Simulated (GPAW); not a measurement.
# Bands by layer and vacuum level of monolayer T-CdI2, part 2 of 4

Wanted: the bands by layer, the work function or ionisation potential, and valence spectra of monolayer T-CdI2. Spin–orbit coupling is left out of the bands unless a step names it.

GPAW 26.7.0; DFT, PBEsol, PAW datasets of GPAW, plane waves, scalar-relativistic.

So far, gap on the k-mesh (eV): step 2 (the crystal that the slab is cut from) 2.33.

**3. Relaxation**

System of this step: CdI2. The cell holds 3 atoms: 2 I and 1 Cd. Cell: a = 4.244 Å, b = 4.244 Å, c = 18.419 Å, α = 90.0°, β = 90.0°, γ = 120.0°. It derives from CdI2. How the cell was made: sheets cut from a layered crystal; 1 sheet. Regions: L1, 1 atom (1 I); L2, 1 atom (1 Cd); L3, 1 atom (1 I). Vacuum lies along c.

The cut or typed positions aren't at rest, and spectra shift with geometry, so the relaxation comes first.

Input file run.py:

```python
import json
import numpy as np
from ase import Atoms
from ase.parallel import paropen
from gpaw import GPAW, PW, FermiDirac, Mixer, MixerDif, setup_paths
from ase.constraints import FixAtoms
from ase.optimize import BFGS

setup_paths.insert(0, '.')
atoms = Atoms(['I', 'Cd', 'I'],
              cell=[[4.244, 0.0, 0.0], [-2.122, 3.675412, 0.0], [0.0, 0.0, 18.418526]],
              scaled_positions=[[0.333333, 0.666667, 0.592801], [0.0, 0.0, 0.5], [0.666667, 0.333333, 0.407199]],
              pbc=(True, True, True))
params = dict(mode=PW(420),
              xc='PBEsol',
              kpts={'size': (6, 6, 1), 'gamma': True},
              occupations=FermiDirac(0.02),
              nbands=-8,
              maxiter=200,
              txt='gs.txt',
              mixer=Mixer(0.05, 8, 80))
atoms.calc = calc = GPAW(**params)
opt = BFGS(atoms, trajectory='relax.traj', logfile='relax.log')
done = opt.run(fmax=0.03, steps=45)
atoms.get_potential_energy()
ef = calc.get_fermi_level()
nk, ns = len(calc.get_ibz_k_points()), calc.get_number_of_spins()
out = dict(free=atoms.get_potential_energy(force_consistent=True), ef=ef, nel=calc.get_number_of_electrons(), cell=atoms.cell[:], frac=atoms.get_scaled_positions(wrap=False),
           eig=[[calc.get_eigenvalues(k, s) for k in range(nk)] for s in range(ns)], forces=atoms.get_forces(apply_constraint=False), done=bool(done))
out['v'] = calc.get_electrostatic_potential().mean(axis=(0, 1))
with paropen('out.json', 'w') as f:
    json.dump(out, f, default=lambda a: a.tolist())
```

Run with:

```sh
$ gpaw-setup -f PBEsol I > setup.log
$ gpaw-setup -f PBEsol Cd > setup.log
$ OMP_NUM_THREADS=1 mpirun -n 4 gpaw python run.py > run.log
```

Numbers of over 12 decimals in the logs are rounded to 6 here.

The log of the run:

```text
__  _  _
 | _ |_)|_||  |
 |__||  | ||/\| - 26.7.0

units:  Angstrom and eV
cores:  4
OpenMP: True

Versions:

Paths:

Git-hashes:

OMP_NUM_THREADS: 1

Environment variables:
  GPAW_CPUPY:          False
  GPAW_DEBUG:          False
  GPAW_MPI_BACKEND:    cgpaw
  GPAW_MPI_OPTIONS:    None
  GPAW_NO_C_EXTENSION: False
  GPAW_NO_GPU_MPI:     False
  GPAW_TRACE:          False
  GPAW_USE_GPUS:       False

Input parameters:
  mode=PW(ecut=420.0),
  kpts=MonkhorstPack(size=(6, 6, 1), gamma=True),
  maxiter=200,
  mixer=Pulay(name='pulay', nmaxold=8, beta=0.05, weight=80, sigma=0.015, g_ss=None),
  nbands=-8,
  occupations=Occupations(name='fermi-dirac', width=0.02, fixmagmom=False),
  xc=XC(name='PBEsol')

Diagonalizing LCAO Hamiltonian
Converting LCAO to pw mode

         I

       Cd

             I

Atoms  # Å, Bohr magnetons
|   | symbol |         x |        y |         z |    initial magnetic moments |
|---|--------|-----------|----------|-----------|-----------------------------|
| 0 |      I | -0.000002 | 2.450276 | 10.918521 | ( 0.0000,  0.0000,  0.0000) |
| 1 |     Cd |  0.000000 | 0.000000 |  9.209263 | ( 0.0000,  0.0000,  0.0000) |
| 2 |      I |  2.122002 | 1.225136 |  7.500005 | ( 0.0000,  0.0000,  0.0000) |

Unit cell  # Å
| periodic |         x |        y |         z |   lengths |     angles |
|----------|-----------|----------|-----------|-----------|------------|
|      yes |  4.244000 | 0.000000 |  0.000000 |  4.244000 |  90.000000 |
|      yes | -2.122000 | 3.675412 |  0.000000 |  4.244000 |  90.000000 |
|      yes |  0.000000 | 0.000000 | 18.418526 | 18.418526 | 119.999999 |

Number of symmetries: 2
Symmetry operations  # r_c * U_cc + t_c -> r_c
|   | kind |            matrix            |
|---|------|------------------------------|
| 0 |  E   |  1, 0, 0,  0, 1, 0,  0, 0, 1 |
| 1 |  i   | -1, 0, 0,  0,-1, 0,  0, 0,-1 |

BZ-sampling:
  Number of BZ points: 36
  Number of IBZ points: 20

  Monkhorst-Pack size: [6, 6, 1]
  Monkhorst-Pack shift: [0.083333, 0.083333, 0.0]

K-points  # in reciprocal-cell coordinates
|     |                                coordinates |     weight |
|-----|--------------------------------------------|------------|
|   0 | (  0.00000000,   0.00000000,   0.00000000) | 0.02777778 |
|   1 | (  0.00000000,   0.16666667,   0.00000000) | 0.05555556 |
|   2 | (  0.00000000,   0.33333333,   0.00000000) | 0.05555556 |
|   3 | (  0.00000000,   0.50000000,   0.00000000) | 0.02777778 |
|   4 | (  0.16666667,  -0.33333333,   0.00000000) | 0.05555556 |
|   5 | (  0.16666667,  -0.16666667,   0.00000000) | 0.05555556 |
|   6 | (  0.16666667,   0.00000000,   0.00000000) | 0.05555556 |
|   7 | (  0.16666667,   0.16666667,   0.00000000) | 0.05555556 |
|   8 | (  0.16666667,   0.33333333,   0.00000000) | 0.05555556 |
|   9 | (  0.16666667,   0.50000000,   0.00000000) | 0.05555556 |
| ... |                                            |            |
|  19 | (  0.50000000,   0.50000000,   0.00000000) | 0.02777778 |

Plane wave coefficients: 5649
Cutoff: 420.0 eV

Spin-components: 1 (collinear spins)
Bands:           21
Projectors:      16
Spin-degeneracy: 2
Datatype:        complex128

  Storage: CPU
  Wave functions: 37_383_360 bytes (9_345_840 per core)
  Projectors: 40_943_680 bytes (10_235_920 per core)

Parallelization:
  kpt:    4
  domain: 1
  band:   1

Density:
  Valence electrons: 26.0
  Components: 1
  Grid points: [21 21 90]
  Charge: 0.0  # |e|

Potential:
  Grid points: [21 21 90]

species:
  I:
    name:    Iodine
    Z:       53.0
    valence: 7
    core:    46
    charge:  0.0  # [|e|]
    compensation charges:
      type: gauss
      rc: 0.37  # [Å]
      lmax: 2
    cutoffs:
      filter: 2.06  # [Å]
      core: 2.90  # [Å]
    projectors
    | kind |    occ | energy [eV] | rcut [Å] |
    |------|--------|-------------|----------|
    |   5s |  2.000 |     -17.423 |    1.164 |
    |   5p |  5.000 |      -7.100 |    1.164 |
    |    s |        |       9.788 |    1.164 |
    |    p |        |      20.112 |    1.164 |
    |    d |        |       0.000 |    1.164 |

    Using partial waves for I as LCAO basis

  Cd:
    name:    Cadmium
    Z:       48.0
    valence: 12
    core:    36
    charge:  0.0  # [|e|]
    compensation charges:
      type: gauss
      rc: 0.38  # [Å]
      lmax: 2
    cutoffs:
      filter: 2.12  # [Å]
      core: 2.62  # [Å]
    projectors
    | kind |    occ | energy [eV] | rcut [Å] |
    |------|--------|-------------|----------|
    |   5s |  2.000 |      -5.696 |    1.191 |
    |   5p |  0.000 |      -1.145 |    1.228 |
    |   4d | 10.000 |     -11.735 |    1.164 |
    |    s |        |      21.516 |    1.191 |
    |    p |        |      26.066 |    1.228 |
    |    d |        |      15.476 |    1.164 |

    Using partial waves for Cd as LCAO basis

Reference energy: -539022.310916  # eV

eigensolver:
  PPCG
  Converge bands: occupied
  niter=2

density mixing:
  Pulay-Mixer
  Linear mixing parameters: 0.05
  Old densities: 8
  Fourier metric: weight=80, sigma=0.015

occupation numbers:
  Fermi-Dirac:
    width: 0.0200  # eV

poisson solver:
  ecut: 3360.0  # eV

xc functional:
  name: PBEsol with 2 nearest neighbor stencil

Initialization done in: 1.734 s

convergence criteria:
- Maximum [total energy] change in last 3 cyles: 0.0005 eV / valence electron
- Maximum integral of absolute [dens]ity change: 0.0001 electrons / valence electron
- Maximum integral of absolute [eigenst]ate change: 4e-08 eV^2 / valence electron
maximum number of iterations: 200

SCF iterations
|iter     |     time |      energy | eigst |  dens |
|---------|----------|-------------|-------|-------|
|iter:   1|       0s |   -6.750593 | -0.88 |       |
|iter:   2|       1s |   -6.675125 | -2.60 | -1.35 |
|iter:   3|       2s |   -6.458826 | -1.83 | -1.39 |
|iter:   4|       2s |   -6.440788 | -3.38 | -1.57 |
|iter:   5|       3s |   -6.432175 | -3.42 | -1.71 |
|iter:   6|       4s |   -6.429535c| -4.10 | -2.08 |
|iter:   7|       4s |   -6.429465c| -5.19 | -2.77 |
|iter:   8|       5s |   -6.429380c| -5.28 | -2.84 |
|iter:   9|       6s |   -6.429378c| -6.14 | -3.33 |
|iter:  10|       6s |   -6.429375c| -6.67 | -3.53 |
|iter:  11|       7s |   -6.429375c| -7.70c| -4.27c|

Converged in 11 steps
SCF loop duration: 7.241 s (0.658 s/step)
Energy contributions relative to reference atoms: (reference = -539022.310916)

Energy contributions:
  Kinetic:          19.322565
  Coulomb:         -17.510385
  Zero:              0.112439
  External:          0.000000
  Xc:               -8.353994
  Entropy:          -0.000000
  Spinorbit:         0.000000
  ----------------------------
  Free energy:      -6.429375
  Extrapolated:     -6.429375

dipole moment: (-6.962481, -12.059371, 0.000119)  # |e|*Ang

Fermi level: -1.136
Eigenvalues  # (at kpt = [0.000, 0.000, 0.000])
| band index |      eig [eV] | occ [0-2] |
|------------|---------------|-----------|
|          0 |       -14.940 |     2.000 |
|        ... |               |           |
|          5 |       -10.184 |     2.000 |
|          6 |       -10.184 |     2.000 |
|          7 |        -6.284 |     2.000 |
|          8 |        -3.811 |     2.000 |
|          9 |        -3.261 |     2.000 |
|         10 |        -3.261 |     2.000 |
|         11 |        -2.953 |     2.000 |
|         12 |        -2.953 |     2.000 |
|         13 |        -0.079 |     0.000 |
|         14 |         1.457 |     0.000 |
|         15 |         3.014 |     0.000 |
|         16 |         3.113 |     0.000 |
|         17 |         3.302 |     0.000 |
|         18 |         3.302 |     0.000 |
|         19 |         4.113 |     0.000 |
[...]
Gap: 2.451 eV
Transition (v -> c):
  (s=0, k=0, n=12, [0.00, 0.00, 0.00]) -> (s=0, k=16, n=13, [0.50, 0.00, 0.00])
Direct/indirect transitions are different
Direct gap: 2.654 eV
Transition at: (s=0, k=16, n=12, [0.50, 0.00, 0.00])

Forces  # eV/Ang
|        x |        y |        z |
|----------|----------|----------|
|  0.00001 | -0.00000 | -0.08444 |  # I    0
|  0.00000 |  0.00000 |  0.00000 |  # Cd   1
| -0.00001 |  0.00000 |  0.08444 |  # I    2

Force computation time: 0.071  # s

         I

       Cd

             I

Atoms  # Å, Bohr magnetons
|   | symbol |         x |        y |         z |    initial magnetic moments |
|---|--------|-----------|----------|-----------|-----------------------------|
| 0 |      I | -0.000002 | 2.450276 | 10.917314 | ( 0.0000,  0.0000,  0.0000) |
| 1 |     Cd |  0.000000 | 0.000000 |  9.209263 | ( 0.0000,  0.0000,  0.0000) |
| 2 |      I |  2.122002 | 1.225136 |  7.501212 | ( 0.0000,  0.0000,  0.0000) |

Unit cell  # Å
| periodic |         x |        y |         z |   lengths |     angles |
|----------|-----------|----------|-----------|-----------|------------|
|      yes |  4.244000 | 0.000000 |  0.000000 |  4.244000 |  90.000000 |
|      yes | -2.122000 | 3.675412 |  0.000000 |  4.244000 |  90.000000 |
|      yes |  0.000000 | 0.000000 | 18.418526 | 18.418526 | 119.999999 |

Initialization done in: 0.173 s

convergence criteria:
- Maximum [total energy] change in last 3 cyles: 0.0005 eV / valence electron
- Maximum integral of absolute [dens]ity change: 0.0001 electrons / valence electron
- Maximum integral of absolute [eigenst]ate change: 4e-08 eV^2 / valence electron
maximum number of iterations: 200

SCF iterations
|iter     |     time |      energy | eigst |  dens |
|---------|----------|-------------|-------|-------|
|iter:   1|       8s |   -6.429595c| -5.93 |       |
|iter:   2|       9s |   -6.429592c| -7.66c| -3.72 |
|iter:   3|       9s |   -6.429582c| -6.72 | -3.80 |
|iter:   4|      10s |   -6.429580c| -7.71c| -4.25c|

Converged in 4 steps
SCF loop duration: 2.548 s (0.637 s/step)
Energy contributions relative to reference atoms: (reference = -539022.310916)

Energy contributions:
  Kinetic:          19.348198
  Coulomb:         -17.521540
  Zero:              0.109778
  External:          0.000000
  Xc:               -8.366016
  Entropy:          -0.000000
  Spinorbit:         0.000000
  ----------------------------
  Free energy:      -6.429580
  Extrapolated:     -6.429580

dipole moment: (-6.962870, -12.060045, -0.003623)  # |e|*Ang

Fermi level: -1.136
Eigenvalues  # (at kpt = [0.000, 0.000, 0.000])
| band index |      eig [eV] | occ [0-2] |
|------------|---------------|-----------|
[...]
|        ... |               |           |
[...]
Gap: 2.454 eV
Transition (v -> c):
  (s=0, k=0, n=12, [0.00, 0.00, 0.00]) -> (s=0, k=16, n=13, [0.50, 0.00, 0.00])
Direct/indirect transitions are different
Direct gap: 2.656 eV
Transition at: (s=0, k=16, n=12, [0.50, 0.00, 0.00])

Forces  # eV/Ang
|        x |        y |        z |
|----------|----------|----------|
|  0.00000 | -0.00000 | -0.07925 |  # I    0
|  0.00000 |  0.00000 |  0.00000 |  # Cd   1
| -0.00000 |  0.00000 |  0.07925 |  # I    2

Force computation time: 0.069  # s

         I

       Cd

             I

Atoms  # Å, Bohr magnetons
|   | symbol |         x |         y |         z |    initial magnetic moments |
|---|--------|-----------|-----------|-----------|-----------------------------|
| 0 |      I | -0.000001 |  2.450275 | 10.898892 | ( 0.0000,  0.0000,  0.0000) |
| 1 |     Cd | -0.000000 | -0.000000 |  9.209263 | ( 0.0000,  0.0000,  0.0000) |
| 2 |      I |  2.122001 |  1.225137 |  7.519634 | ( 0.0000,  0.0000,  0.0000) |

Unit cell  # Å
| periodic |         x |        y |         z |   lengths |     angles |
|----------|-----------|----------|-----------|-----------|------------|
|      yes |  4.244000 | 0.000000 |  0.000000 |  4.244000 |  90.000000 |
|      yes | -2.122000 | 3.675412 |  0.000000 |  4.244000 |  90.000000 |
|      yes |  0.000000 | 0.000000 | 18.418526 | 18.418526 | 119.999999 |

Initialization done in: 0.168 s

convergence criteria:
- Maximum [total energy] change in last 3 cyles: 0.0005 eV / valence electron
- Maximum integral of absolute [dens]ity change: 0.0001 electrons / valence electron
- Maximum integral of absolute [eigenst]ate change: 4e-08 eV^2 / valence electron
maximum number of iterations: 200

SCF iterations
|iter     |     time |      energy | eigst |  dens |
|---------|----------|-------------|-------|-------|
|iter:   1|      11s |   -6.434595c| -3.51 |       |
|iter:   2|      11s |   -6.433702c| -5.29 | -2.53 |
|iter:   3|      12s |   -6.431372c| -4.34 | -2.61 |
|iter:   4|      13s |   -6.430973c| -5.34 | -3.06 |
|iter:   5|      13s |   -6.430922c| -5.89 | -3.40 |
|iter:   6|      14s |   -6.430900c| -5.94 | -3.33 |
|iter:   7|      15s |   -6.430900c| -7.90c| -3.87 |
|iter:   8|      15s |   -6.430900c| -8.25c| -3.87 |
|iter:   9|      16s |   -6.430899c| -7.08 | -3.96 |
|iter:  10|      17s |   -6.430899c| -8.79c| -4.25c|

Converged in 10 steps
SCF loop duration: 6.631 s (0.663 s/step)
Energy contributions relative to reference atoms: (reference = -539022.310916)

Energy contributions:
  Kinetic:          20.302629
  Coulomb:         -18.301645
  Zero:              0.108181
  External:          0.000000
  Xc:               -8.540064
  Entropy:          -0.000000
  Spinorbit:         0.000000
  ----------------------------
  Free energy:      -6.430899
  Extrapolated:     -6.430899

dipole moment: (-6.963404, -12.060971, 0.000043)  # |e|*Ang

Fermi level: -1.136
Eigenvalues  # (at kpt = [0.000, 0.000, 0.000])
| band index |      eig [eV] | occ [0-2] |
|------------|---------------|-----------|
[...]
|        ... |               |           |
[...]
|         13 |        -0.051 |     0.000 |
|         14 |         1.436 |     0.000 |
|         15 |         3.013 |     0.000 |
|         16 |         3.109 |     0.000 |
|         17 |         3.272 |     0.000 |
|         18 |         3.272 |     0.000 |
|         19 |         4.105 |     0.000 |
|         20 |         5.260 |     0.000 |

Gap: 2.494 eV
Transition (v -> c):
  (s=0, k=0, n=12, [0.00, 0.00, 0.00]) -> (s=0, k=16, n=13, [0.50, 0.00, 0.00])
Direct/indirect transitions are different
Direct gap: 2.681 eV
Transition at: (s=0, k=16, n=12, [0.50, 0.00, 0.00])

Forces  # eV/Ang
|        x |        y |        z |
|----------|----------|----------|
|  0.00000 | -0.00000 |  0.00746 |  # I    0
|  0.00000 |  0.00000 |  0.00000 |  # Cd   1
| -0.00000 |  0.00000 | -0.00746 |  # I    2

Force computation time: 0.068  # s
```

Run time: 21 s. Hardware: 4 MPI ranks of Intel Xeon Platinum 8488C (Sapphire Rapids), shared host; 81 s of CPU time.

The steps of the relaxation:

| step | energy less that of the first step (eV) | largest force (eV/Å) |
| --- | --- | --- |
| 1 | 0.0000 | 0.0844 |
| 2 | -0.0002 | 0.0792 |
| 3 | -0.0015 | 0.0075 |

The atoms that moved most (Å):

| atom | dx | dy | dz | length |
| --- | --- | --- | --- | --- |
| I3 | 0.000 | 0.000 | 0.020 | 0.020 |
| I1 | 0.000 | 0.000 | -0.020 | 0.020 |

The relaxed structure:

```xyz
3
Lattice="4.2440 0.0000 0.0000 -2.1220 3.6754 0.0000 0.0000 0.0000 18.4185" Properties=species:S:1:pos:R:3
I     0.0000    2.4503   10.8989
Cd    0.0000    0.0000    9.2093
I     2.1220    1.2251    7.5196
```

Numbers from this step:

* free energy: -6.431 eV
* Fermi energy: -1.136 eV
* gap on the k-mesh: 2.494 eV
* ionisation potential, upper face: 6.342 eV
* upper vacuum level less the lowest empty level (Kohn–Sham affinity): 3.848 eV
* ionisation potential, lower face: 6.342 eV

The relaxation ends 0.5 meV an atom lower, with a reported largest force of 0.0075 eV/Å.

(Part 2 of 4 ends here.)

[Logs are printed without paths, hosts, clocks, repeated set-up lines and the standing remarks that a program may print on its own settings, such as how far it seeks lower states.]

[Hosts, paths, dates, database ids (printed as entryN), source tags and the programs' standing remarks are cut or masked in the printed files.]

[Maps of the electrostatic potential energy from the unnamed code leave out the sawtooth potential of an applied field or a dipole correction, so their vacuum need not be flat; work functions include it.]
